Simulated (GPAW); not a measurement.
# How NaF (Villiaumite) absorbs and reflects light

Aim: the dielectric function of NaF (Villiaumite), and the optical constants that follow from it.

Main program and level: GPAW 26.7.0; DFT, PBE, plane-wave PAW (GPAW data sets), scalar-relativistic, RPA, optical limit.

Most raw output is cut from this account.

## Step 1: Set-up

It takes space group Fm-3m (No. 225, cubic). Conventional cell: a = 4.640 Å, b = 4.640 Å, c = 4.640 Å, α = 90.00°, β = 90.00°, γ = 90.00°. Nearest to Na lie 6 F at 2.32 Å. Nearest to F lie 6 Na at 2.32 Å. Farther neighbours and most contacts between anions are not listed.

## Step 2: Ground state

First the ground state: is it a metal or has it a gap?

This step: DFT, PBE, plane-wave PAW (GPAW data sets), scalar-relativistic, ground state (GPAW 26.7.0).

Input file gs.py:

```python
from ase import Atoms
from ase.dft.bandgap import bandgap
from gpaw import GPAW, PW, FermiDirac

atoms = Atoms(['Na', 'F'],
              cell=[[0.000000000000, 2.320000000000, 2.320000000000],
                    [2.320000000000, 0.000000000000, 2.320000000000],
                    [2.320000000000, 2.320000000000, 0.000000000000]],
              scaled_positions=[[0.000000000000, 0.000000000000, 0.000000000000],
                                [0.500000000000, 0.500000000000, 0.500000000000]],
              pbc=[True, True, True])
atoms.calc = GPAW(mode=PW(500), xc='PBE', kpts={'size': (8, 8, 8), 'gamma': True},
                  occupations=FermiDirac(0.05), maxiter=150, txt='gs.txt')
print('energy (eV)', atoms.get_potential_energy())
print('Fermi level (eV)', atoms.calc.get_fermi_level())
print('valence electrons', atoms.calc.get_number_of_electrons())
print('gap (eV)', bandgap(atoms.calc, output=None)[0])
print('direct gap (eV)', bandgap(atoms.calc, direct=True, output=None)[0])
atoms.calc.write('gs.gpw')
```

Run with:

```sh
> OMP_NUM_THREADS=1 python gs.py
```

Elapsed: 6.3 s, on 1 thread of Arm Neoverse V1, shared host; peak memory 0.13 GiB.

Read-outs, printed or worked out from the files:

- energy: -8.411 eV
- Fermi energy: 0.1479 eV
- gap on the k-mesh: 6.299 eV
- direct gap on the mesh: 6.299 eV
- electrons: 14

There is a gap, 6.30 eV on this mesh (points off the mesh can give less), so no carriers' term is needed.

## Step 3: Bands for the response

The response needs many more empty bands than the density does.

This step: DFT, PBE, plane-wave PAW (GPAW data sets), scalar-relativistic, bands at fixed density (GPAW 26.7.0).

Input file nscf.py:

```python
from ase.dft.bandgap import bandgap
from gpaw import GPAW, FermiDirac

calc = GPAW('gs.gpw').fixed_density(kpts={'size': (13, 13, 13), 'gamma': True}, nbands=28, convergence={'bands': 22},
                                    occupations=FermiDirac(0.001), txt='nscf.txt')
print('gap (eV)', bandgap(calc, output=None)[0])
print('direct gap (eV)', bandgap(calc, direct=True, output=None)[0])
print('top band over the Fermi level (eV)', min(calc.get_eigenvalues(kpt=k)[21] for k in range(len(calc.get_ibz_k_points()))) - calc.get_fermi_level())
calc.write('full.gpw', mode='all')
```

Run with:

```sh
> OMP_NUM_THREADS=1 python nscf.py
```

The job ended after 27 s (1 thread; peak memory 0.16 GiB).

## Step 4: Dielectric function, RPA

Transitions between filled and empty bands, summed over the zone, give the optical response, so mesh, band count and broadening shape it.

The induced potential is part of this response.

This step: DFT, PBE, plane-wave PAW (GPAW data sets), scalar-relativistic, RPA, optical limit (GPAW 26.7.0).

Input file df.py:

```python
from gpaw.response.df import DielectricFunction

df = DielectricFunction('full.gpw', frequencies={'type': 'nonlinear', 'domega0': 0.03, 'omega2': 8},
                        ecut=50,
                        eta=0.15,
                        nbands=22,
                        txt='df.txt')
for direction in ['x']:
    df.get_dielectric_function(xc='RPA', direction=direction, filename=f'df_{direction}.csv')
```

Run with:

```sh
> OMP_NUM_THREADS=1 python df.py
```

Wall time 6 s (1 thread); peak memory 0.2 GiB.

Read-outs, printed or worked out from the files:

- electronic dielectric constant ε∞, mean over x, y and z (by symmetry where fewer were run): 1.760

Some rows of df_x.csv (energy; Re and Im without local fields; Re and Im with them):

```text
0.000000, 1.821976, -0.000000, 1.760479, -0.000000
0.429336, 1.822962, 0.000691, 1.761392, 0.000640
0.878195, 1.826129, 0.001432, 1.764322, 0.001326
1.347938, 1.831877, 0.002252, 1.769645, 0.002086
1.840057, 1.840766, 0.003190, 1.777882, 0.002958
2.356191, 1.853602, 0.004309, 1.789791, 0.004000
2.898142, 1.871591, 0.005712, 1.806509, 0.005314
3.467895, 1.896638, 0.007586, 1.829842, 0.007078
4.067647, 1.932006, 0.010320, 1.862905, 0.009668
4.699832, 1.984030, 0.014871, 1.911785, 0.014017
5.367152, 2.068006, 0.024588, 1.991307, 0.023404
6.072622, 2.243780, 0.068855, 2.160044, 0.066794
6.819608, 2.341766, 0.374270, 2.248459, 0.367000
7.611886, 2.235634, 0.683365, 2.133641, 0.665082
8.453705, 2.220474, 0.773169, 2.105879, 0.741922
9.349861, 2.139014, 0.811158, 2.011549, 0.764157
10.305790, 2.005528, 0.862559, 1.870221, 0.791731
11.327680, 1.645515, 1.089765, 1.541647, 0.977863
12.422601, 1.620245, 0.754205, 1.494692, 0.646545
13.598673, 2.224957, 1.381829, 2.042791, 0.988754
```

The Im ε, E ∥ x has structure finer than the step of the table below, so its rows give means over 0.5 eV, whole bins alone (the curve runs from 0 to 14.0 eV). Peaks (eV: height): 8.52: 0.822, 11.25: 1.01.

Values under the direct gap are tails of Lorentzian lines. Im ε, E ∥ x against photon energy; means over each step:

photon energy (eV), Im ε, E ∥ x and a bar:
```
      0.5       0.00 
      1.0       0.00 
      1.5       0.00 
      2.0       0.00 
      2.5       0.00 
      3.0       0.01 
      3.5       0.01 
      4.0       0.01 
      4.5       0.01 
      5.0       0.02 #
      5.5       0.03 #
      6.0       0.06 ##
      6.5       0.26 #########
      7.0       0.47 ################
      7.5       0.56 ##################
      8.0       0.60 ####################
      8.5       0.69 #######################
      9.0       0.63 #####################
      9.5       0.79 ##########################
     10.0       0.70 #######################
     10.5       0.86 #############################
     11.0       0.88 #############################
     11.5       0.90 ##############################
     12.0       0.74 #########################
     12.5       0.64 #####################
     13.0       0.61 ####################
     13.5       0.90 ##############################
```

Table of Re ε, E ∥ x by photon energy:

| photon energy (eV) | Re ε, E ∥ x |
| --- | --- |
| 0.0 | 1.76 |
| 0.5 | 1.76 |
| 1.0 | 1.77 |
| 1.5 | 1.77 |
| 2.0 | 1.78 |
| 2.5 | 1.79 |
| 3.0 | 1.81 |
| 3.5 | 1.83 |
| 4.0 | 1.86 |
| 4.5 | 1.89 |
| 5.0 | 1.94 |
| 5.5 | 2.01 |
| 6.0 | 2.13 |
| 6.5 | 2.30 |
| 7.0 | 2.25 |
| 7.5 | 2.19 |
| 8.0 | 2.00 |
| 8.5 | 2.04 |
| 9.0 | 1.83 |
| 9.5 | 1.86 |
| 10.0 | 1.82 |
| 10.5 | 1.81 |
| 11.0 | 1.73 |
| 11.5 | 1.47 |
| 12.0 | 1.47 |
| 12.5 | 1.51 |
| 13.0 | 1.70 |
| 13.5 | 1.98 |

Table of refractive index n and extinction k by photon energy:

| photon energy (eV) | n | k |
| --- | --- | --- |
| 0.0 | 1.33 | 0 |
| 0.5 | 1.33 | 2.8e-4 |
| 1.0 | 1.33 | 5.7e-4 |
| 1.5 | 1.33 | 8.8e-4 |
| 2.0 | 1.33 | 0.00122 |
| 2.5 | 1.34 | 0.00161 |
| 3.0 | 1.35 | 0.00208 |
| 3.5 | 1.35 | 0.00266 |
| 4.0 | 1.36 | 0.00342 |
| 4.5 | 1.38 | 0.00449 |
| 5.0 | 1.39 | 0.00619 |
| 5.5 | 1.42 | 0.00942 |
| 6.0 | 1.46 | 0.0192 |
| 6.5 | 1.52 | 0.0949 |
| 7.0 | 1.51 | 0.162 |
| 7.5 | 1.49 | 0.185 |
| 8.0 | 1.43 | 0.216 |
| 8.5 | 1.45 | 0.276 |
| 9.0 | 1.37 | 0.231 |
| 9.5 | 1.40 | 0.310 |
| 10.0 | 1.37 | 0.249 |
| 10.5 | 1.39 | 0.328 |
| 11.0 | 1.35 | 0.303 |
| 11.5 | 1.27 | 0.363 |
| 12.0 | 1.25 | 0.307 |
| 12.5 | 1.25 | 0.255 |
| 13.0 | 1.32 | 0.222 |
| 13.5 | 1.44 | 0.292 |

Values under the direct gap are tails of Lorentzian lines. The loss function −Im 1/ε at q → 0, E ∥ x by energy loss; read off at these points:

| energy loss (eV) | loss function −Im 1/ε at q → 0, E ∥ x |
| --- | --- |
| 0.000 | 0 |
| 0.250 | 1.2e-4 |
| 0.500 | 2.4e-4 |
| 0.750 | 3.6e-4 |
| 1.000 | 4.9e-4 |
| 1.250 | 6.1e-4 |
| 1.500 | 7.5e-4 |
| 1.750 | 8.8e-4 |
| 2.000 | 0.00103 |
| 2.250 | 0.00118 |
| 2.500 | 0.00134 |
| 2.750 | 0.00152 |
| 3.000 | 0.00171 |
| 3.250 | 0.00191 |
| 3.500 | 0.00214 |
| 3.750 | 0.00240 |
| 4.000 | 0.00270 |
| 4.250 | 0.00304 |
| 4.500 | 0.00345 |
| 4.750 | 0.00394 |
| 5.000 | 0.00457 |
| 5.250 | 0.00540 |
| 5.500 | 0.00659 |
| 5.750 | 0.00850 |
| 6.000 | 0.0123 |
| 6.250 | 0.0236 |
| 6.500 | 0.0536 |
| 6.750 | 0.0682 |
| 7.000 | 0.0918 |
| 7.153 | 0.122 |
| 7.250 | 0.106 |
| 7.500 | 0.108 |
| 7.750 | 0.143 |
| 8.000 | 0.141 |
| 8.250 | 0.126 |
| 8.500 | 0.167 |
| 8.578 | 0.191 |
| 8.750 | 0.170 |
| 9.000 | 0.169 |
| 9.250 | 0.145 |
| 9.500 | 0.206 |
| 9.617 | 0.218 |
| 9.750 | 0.201 |
| 10.000 | 0.181 |
| 10.250 | 0.187 |
| 10.500 | 0.221 |
| 10.750 | 0.240 |
| 11.000 | 0.224 |
| 11.250 | 0.278 |
| 11.500 | 0.305 |
| 11.633 | 0.316 |
| 11.750 | 0.293 |
| 12.000 | 0.278 |
| 12.250 | 0.265 |
| 12.500 | 0.238 |
| 12.750 | 0.220 |
| 13.000 | 0.181 |
| 13.250 | 0.184 |
| 13.500 | 0.182 |
| 13.750 | 0.232 |

The reflectivity at normal incidence, E ∥ x has structure finer than the step of the table below, so its rows give means over 0.5 eV, whole bins alone (the curve runs from 0 to 14.0 eV). Peaks (eV: height): 7.04: 4.57, 7.55: 4.54, 8.45: 4.65, 9.42: 4.51, 10.52: 4.43, 11.18: 4.58.

Table of reflectivity at normal incidence, E ∥ x by photon energy; means over each step:

photon energy (eV), reflectivity at normal incidence, E ∥ x (%) and a bar from the least value:
```
      0.5       1.98 
      1.0       1.99 
      1.5       2.02 
      2.0       2.05 #
      2.5       2.10 #
      3.0       2.17 ##
      3.5       2.25 ###
      4.0       2.37 ####
      4.5       2.51 ######
      5.0       2.71 ########
      5.5       3.01 ###########
      6.0       3.54 #################
      6.5       4.21 ########################
      7.0       4.29 #########################
      7.5       4.20 ########################
      8.0       3.82 ####################
      8.5       4.11 #######################
      9.0       3.55 #################
      9.5       4.07 ######################
     10.0       3.59 #################
     10.5       4.19 ########################
     11.0       4.05 ######################
     11.5       3.77 ###################
     12.0       2.88 ##########
     12.5       2.52 ######
     13.0       2.87 ##########
     13.5       4.80 ##############################
```

Optical constants at common wavelengths, from n + ik = √ε:

| wavelength (nm) | n | k | R (%) | 1/α |
| --- | --- | --- | --- | --- |
| 1550 | 1.33 | 0.000 | 2.0 | 272 µm |
| 1064 | 1.33 | 0.001 | 2.0 | 126 µm |
| 633 | 1.33 | 0.001 | 2.1 | 42 µm |
| 532 | 1.34 | 0.001 | 2.1 | 29 µm |
| 450 | 1.34 | 0.002 | 2.1 | 19 µm |
| 405 | 1.35 | 0.002 | 2.2 | 15 µm |
| 308 | 1.36 | 0.003 | 2.4 | 7.1 µm |

Below the direct gap, k and the depth come from the tails of the Lorentzian lines, not from transitions.

## Step 5: What came out

* electronic dielectric constant ε∞, mean over x, y and z (by symmetry where fewer were run) (RPA): 1.76

In words: At this level (PBE, RPA) NaF has ε∞ = 1.76 and n = 1.33 at 1550 nm. On the mesh the gap is 6.30 eV and the least direct gap 6.30 eV. Local fields change the static value along x from 1.82 to 1.76 (-3 %). Distinct maxima of Im ε, read by a parabola through the highest points, lie at 8.54 eV (0.83), 9.50 eV (0.87), 10.55 eV (0.92) and 11.24 eV (1.0). Excitons and phonon-assisted transitions are missing; PBE gaps are as a rule too small, which pulls the onset down and ε∞ up. The sum runs over mesh points, so small or evenly spaced maxima can still be ripples of the mesh. In this version of GPAW the matrix elements of the optical limit are incomplete, which can lower ε − 1 by up to a tenth where first-row anions or d states rule, and shift it by more in d metals.

[Machine, clock and banner lines and Python warnings are left out of the logs.]

[Logs are printed without paths, hosts, clocks, repeated set-up lines and the standing remarks that a program may print on its own settings, such as how far it seeks lower states.]

[Hosts, paths, dates, database ids (printed as entryN), source tags and the programs' standing remarks are cut or masked in the printed files.]
